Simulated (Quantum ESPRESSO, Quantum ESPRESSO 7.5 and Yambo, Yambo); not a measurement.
# Quasiparticle gap of CaS (Oldhamite) in Yambo

How does a plane-wave GW calculation on CaS (Oldhamite) run from the first input to the gap?

Calculated with Quantum ESPRESSO 7.5 and Yambo 5.3.0; PBE and many-body steps on it, plane waves.

Most raw output is cut from this account.

The database entry behind the starting cell differs from later determinations by our own check (0.1 to 0.3 % short, probably kX units), so it need not match the best structure at ambient conditions.

### 1. The structure

Symmetry: Fm-3m, No. 225, cubic system. The conventional cell has a = 5.686 Å, b = 5.686 Å, c = 5.686 Å, α = 90.00°, β = 90.00°, γ = 90.00°. Nearest to Ca lie 6 S at 2.84 Å. Nearest to S lie 6 Ca at 2.84 Å. Farther neighbours and most contacts between anions are not listed.

As a file:

```cif
data_structure
_symmetry_space_group_name_H-M 'Fm-3m'
_symmetry_Int_Tables_number 225
_cell_length_a 5.6860
_cell_length_b 5.6860
_cell_length_c 5.6860
_cell_angle_alpha 90.000
_cell_angle_beta 90.000
_cell_angle_gamma 90.000
_cell_volume 183.83
loop_
_atom_site_label
_atom_site_type_symbol
_atom_site_symmetry_multiplicity
_atom_site_Wyckoff_symbol
_atom_site_fract_x
_atom_site_fract_y
_atom_site_fract_z
_atom_site_occupancy
Ca1 Ca 4 a 0.00000 0.00000 0.00000 1
S1 S 4 b 0.50000 0.00000 0.00000 1
```

The cell and positions come from the Crystallography Open Database and are kept as given unless a step says otherwise.

### 2. Ground state

This step: Quantum ESPRESSO 7.5; DFT, PBE, plane waves, norm-conserving pseudopotentials.

The ground-state density comes first.

File pw.in:

```
&control
  calculation = 'scf'
  prefix = 'x'
  outdir = 'o'
  pseudo_dir = 'pseudo'
/
&system
  ibrav = 0
  nat = 2
  ntyp = 2
  ecutwfc = 56.0
  nbnd = 13
  force_symmorphic = .true.
/
&electrons
  conv_thr = 1e-10
  electron_maxstep = 80
  mixing_beta = 0.5
/
ATOMIC_SPECIES
  Ca 40.078 Ca.upf
  S 32.06 S.upf
CELL_PARAMETERS angstrom
  -0.0000000000 2.8430000000 2.8430000000
  2.8430000000 0.0000000000 2.8430000000
  2.8430000000 2.8430000000 0.0000000000
ATOMIC_POSITIONS crystal
  Ca 0.0000000000 0.0000000000 0.0000000000
  S 0.5000000000 0.5000000000 0.5000000000
K_POINTS automatic
  6 6 6 0 0 0
```

Command:

```bash
> OMP_NUM_THREADS=1 mpirun -n 4 pw.x -nk 4 -in pw.in > pw.out
```

Wall time 3.5 s (4 MPI ranks of AMD EPYC 7R43, shared host); peak memory 0.24 GiB.

This step gave:

| Quantity | Value |
| --- | --- |
| total energy | -1358.0669 eV |
| gap | 2.353 eV |
| k of the valence top | 0, 0, 0 |
| k of the conduction bottom | 0, -0.5, -0.5 |
| least direct gap | 3.162 eV |

The gap is indirect, with the least direct gap 0.81 eV higher.

### 3. Bands along the symmetry lines

Levels along a band path, at the cheap level, show where the edges lie and whether the meshes to come will hold them.

File pw.in:

```
&control
  calculation = 'bands'
  prefix = 'x'
  outdir = 'o'
  pseudo_dir = 'pseudo'
/
&system
  ibrav = 0
  nat = 2
  ntyp = 2
  ecutwfc = 56.0
  nbnd = 14
  force_symmorphic = .true.
/
&electrons
  conv_thr = 1e-9
  electron_maxstep = 80
  diago_full_acc = .true.
  diago_thr_init = 5e-6
/
ATOMIC_SPECIES
  Ca 40.078 Ca.upf
  S 32.06 S.upf
CELL_PARAMETERS angstrom
  -0.0000000000 2.8430000000 2.8430000000
  2.8430000000 0.0000000000 2.8430000000
  2.8430000000 2.8430000000 0.0000000000
ATOMIC_POSITIONS crystal
  Ca 0.0000000000 0.0000000000 0.0000000000
  S 0.5000000000 0.5000000000 0.5000000000
K_POINTS crystal
  50
  0.00000000 0.00000000 0.00000000 1
  0.06250000 0.00000000 0.06250000 1
  0.12500000 0.00000000 0.12500000 1
  0.18750000 0.00000000 0.18750000 1
  0.25000000 0.00000000 0.25000000 1
  0.31250000 0.00000000 0.31250000 1
  0.37500000 0.00000000 0.37500000 1
  0.43750000 0.00000000 0.43750000 1
  0.50000000 0.00000000 0.50000000 1
  0.51562500 0.03125000 0.51562500 1
  0.53125000 0.06250000 0.53125000 1
  0.54687500 0.09375000 0.54687500 1
  0.56250000 0.12500000 0.56250000 1
  0.57812500 0.15625000 0.57812500 1
  0.59375000 0.18750000 0.59375000 1
  0.60937500 0.21875000 0.60937500 1
  0.62500000 0.25000000 0.62500000 1
  0.37500000 0.37500000 0.75000000 1
  0.32812500 0.32812500 0.65625000 1
  0.28125000 0.28125000 0.56250000 1
  0.23437500 0.23437500 0.46875000 1
  0.18750000 0.18750000 0.37500000 1
  0.14062500 0.14062500 0.28125000 1
  0.09375000 0.09375000 0.18750000 1
  0.04687500 0.04687500 0.09375000 1
  0.00000000 0.00000000 0.00000000 1
  0.06250000 0.06250000 0.06250000 1
  0.12500000 0.12500000 0.12500000 1
  0.18750000 0.18750000 0.18750000 1
  0.25000000 0.25000000 0.25000000 1
  0.31250000 0.31250000 0.31250000 1
  0.37500000 0.37500000 0.37500000 1
  0.43750000 0.43750000 0.43750000 1
  0.50000000 0.50000000 0.50000000 1
  0.50000000 0.46875000 0.53125000 1
  0.50000000 0.43750000 0.56250000 1
  0.50000000 0.40625000 0.59375000 1
  0.50000000 0.37500000 0.62500000 1
  0.50000000 0.34375000 0.65625000 1
  0.50000000 0.31250000 0.68750000 1
  0.50000000 0.28125000 0.71875000 1
  0.50000000 0.25000000 0.75000000 1
  0.50000000 0.21875000 0.71875000 1
  0.50000000 0.18750000 0.68750000 1
  0.50000000 0.15625000 0.65625000 1
  0.50000000 0.12500000 0.62500000 1
  0.50000000 0.09375000 0.59375000 1
  0.50000000 0.06250000 0.56250000 1
  0.50000000 0.03125000 0.53125000 1
  0.50000000 0.00000000 0.50000000 1
```

Run time: 3.5 s. Hardware: 4 MPI ranks; peak memory 0.23 GiB.

This step gave:

```yaml
gap: 2.353 eV
k_of_the_valence_top: 0, 0, 0
k_of_the_conduction_bottom: 0.5, 0, 0.5
least_direct_gap: 3.162 eV
```

The gap is 2.353 eV, as in the run before at this level.

The electronic bands at the labelled points (eV, zero at the top of the highest filled band; v1 is the highest filled band, c1 the lowest empty one):

```csv
point,v4,v3,v2,v1,c1,c2,c3,c4
Γ,-11.34,0.00,0.00,0.00,4.16,4.16,4.16,4.18
halfway,-10.92,-1.97,-0.53,-0.53,3.10,5.15,5.21,5.90
X,-10.71,-2.28,-0.81,-0.81,2.35,5.60,6.05,6.79
halfway,-10.68,-2.22,-1.19,-0.88,2.76,5.87,6.41,6.67
U,-10.61,-2.04,-1.87,-1.02,3.68,6.31,6.43,6.44
jump to K,-10.61,-2.04,-1.87,-1.02,3.68,6.31,6.43,6.44
halfway,-10.83,-2.10,-0.90,-0.89,4.63,4.96,5.25,5.84
Γ,-11.34,0.00,0.00,0.00,4.16,4.16,4.16,4.18
halfway,-10.95,-1.83,-0.67,-0.67,4.29,4.97,4.97,6.18
L,-10.52,-3.10,-1.16,-1.16,5.23,6.07,6.20,6.20
halfway,-10.56,-2.64,-1.50,-1.17,4.99,5.31,6.45,6.77
W,-10.59,-1.79,-1.79,-1.55,4.83,4.83,6.01,6.43
halfway,-10.65,-2.16,-1.21,-1.20,3.16,5.83,6.32,6.60
X,-10.71,-2.28,-0.81,-0.81,2.35,5.60,6.05,6.79
```

### 4. Empty states on the mesh, 6×6×6 mesh, 199 bands

The sums over transitions need many empty states on a uniform mesh; this step solves for them.

File pw.in:

```
&control
  calculation = 'nscf'
  prefix = 'x'
  outdir = 'o'
  pseudo_dir = 'pseudo'
/
&system
  ibrav = 0
  nat = 2
  ntyp = 2
  ecutwfc = 56.0
  nbnd = 199
  force_symmorphic = .true.
/
&electrons
  conv_thr = 1e-9
  electron_maxstep = 80
  diago_full_acc = .true.
  diago_thr_init = 5e-6
/
ATOMIC_SPECIES
  Ca 40.078 Ca.upf
  S 32.06 S.upf
CELL_PARAMETERS angstrom
  -0.0000000000 2.8430000000 2.8430000000
  2.8430000000 0.0000000000 2.8430000000
  2.8430000000 2.8430000000 0.0000000000
ATOMIC_POSITIONS crystal
  Ca 0.0000000000 0.0000000000 0.0000000000
  S 0.5000000000 0.5000000000 0.5000000000
K_POINTS automatic
  6 6 6 0 0 0
```

Wall time 13 s (4 MPI ranks); peak memory 0.39 GiB; 50 s of CPU time.

This step gave:

| Property | Result |
| --- | --- |
| gap | 2.353 eV |
| k of the valence top | 0, 0, 0 |
| k of the conduction bottom | 0, -0.5, -0.5 |
| least direct gap | 3.162 eV |
| k points computed | 16 |
| lowest point of the top converged band, above the valence top | 136.4344 eV |

On this mesh the gap is 2.353 eV.

### 5. Conversion and set-up

This step: Yambo 5.3.0; conversion and set-up on PBE, plane waves, norm-conserving pseudopotentials.

The states are converted to the many-body program's format and the q mesh is built.

Command:

```bash
> (cd o/x.save; p2y > p2y.log; mv SAVE ../..); yambo > setup.log
```

### 6. Screening and self-energy, 6×6×6 mesh, 199 bands, screening to 210.9 eV

G0W0 replaces the xc potential by the self-energy, built once from these orbitals. Only a window of levels is corrected, while the sums run over the empty bands that the input names.

This step: G0W0 on PBE, plane waves, norm-conserving pseudopotentials.

File gw1.in:

```
HF_and_locXC
gw0
dyson
ppa
em1d
rim_cut
RandQpts= 1000000
RandGvec= 1 RL
EXXRLvcs= 56 Ry
VXCRLvcs= 224 Ry
Chimod= "HARTREE"
% BndsRnXp
 1 | 199 |
%
NGsBlkXp= 15.5 Ry
% LongDrXp
 1 | 1 | 1 |
%
% GbndRnge
 1 | 199 |
%
DysSolver= "n"
ExtendOut
PPAPntXp= 27.21138 eV
% QPkrange
 1 | 1 | 7 | 10 |
 13 | 13 | 7 | 10 |
%
```

Command:

```bash
> OMP_NUM_THREADS=1 mpirun -n 4 yambo -F gw1.in -J gw1 -C gw1 > gw1.log
```

This step gave:

```yaml
g0w0_gap_on_the_points_computed: 4.296 eV
starting_gap_on_the_mesh: 2.353 eV
k_of_the_valence_top: 0, 0, 0
k_of_the_conduction_bottom: 0, -0.5, -0.5
least_direct_g0w0_gap_on_the_computed_points: 5.191 eV
z_at_the_valence_top: 0.7883
z_at_the_conduction_bottom: 0.8244
```

The gap on the mesh goes from 2.35 eV to 4.30 eV, a correction of +1.94 eV.

Limits: finite bands, cutoff and mesh. v1 is the top filled band, c1 the lowest empty one. The levels before and after the correction (eV, zero at the valence-band top of each column):

```csv
,conduction bottom,valence top
Kohn-Sham,2.35,0.00
G0W0,4.30,0.00
```

```csv
,level,energy (eV)
Kohn-Sham,Γ v2-v1,0.000
Kohn-Sham,Γ c1-c2,4.163
Kohn-Sham,(0 -0.5 -0.5) v2-v1,-0.809
Kohn-Sham,(0 -0.5 -0.5) c1,2.353
Kohn-Sham,(0 -0.5 -0.5) c2,5.600
G0W0,Γ v2-v1,0.000
G0W0,Γ c1-c2,6.595
G0W0,(0 -0.5 -0.5) v2-v1,-0.896
G0W0,(0 -0.5 -0.5) c1,4.296
G0W0,(0 -0.5 -0.5) c2,8.553
```

### 7. Where the time went

Times are wall times on the hardware named with each run, good to a factor of about two.

```csv
step,time,memory (GiB)
ground state,3.5 s,0.24
bands along the symmetry lines,3.5 s,0.23
empty states on the mesh,13 s,0.39
```

### 8. Outcome

| Property | Result |
| --- | --- |
| PBE gap | 2.35 eV, indirect |
| G0W0 gap on the mesh | 4.30 eV |
| GW settings | 6×6×6 mesh, 199 bands, screening to 210.9 eV, Godby-Needs plasmon pole |
| known limits | not at the basis limit |

What this shows: G0W0 moves the gap on the mesh from 2.35 eV to 4.30 eV (+1.94 eV), with Z of 0.79 and 0.82 at the edges. Only 2 of the mesh's irreducible points were corrected, so a valley elsewhere could overtake. The dearest step here is «screening and self-energy». Bands and cutoff are finite, so the gap is not at the basis limit. The miss can reach some tenths of an eV and take either sign; the mesh is an error of its own. In the G0W0 run levels were corrected at 2 k points alone, so a gap called «on the mesh» is the least over those, and an edge elsewhere would be missed.

[Paths, hosts, dates, memory and timing lines, banners, echoed tables and standing remarks are left out of the program output.]

[Logs are printed without paths, hosts, clocks, repeated set-up lines and the standing remarks that a program may print on its own settings, such as how far it seeks lower states.]

[Runs of the session that timed out or met a known fault of the program may be left out.]

[Hosts, paths, dates, database ids (printed as entryN), source tags and the programs' standing remarks are cut or masked in the printed files.]
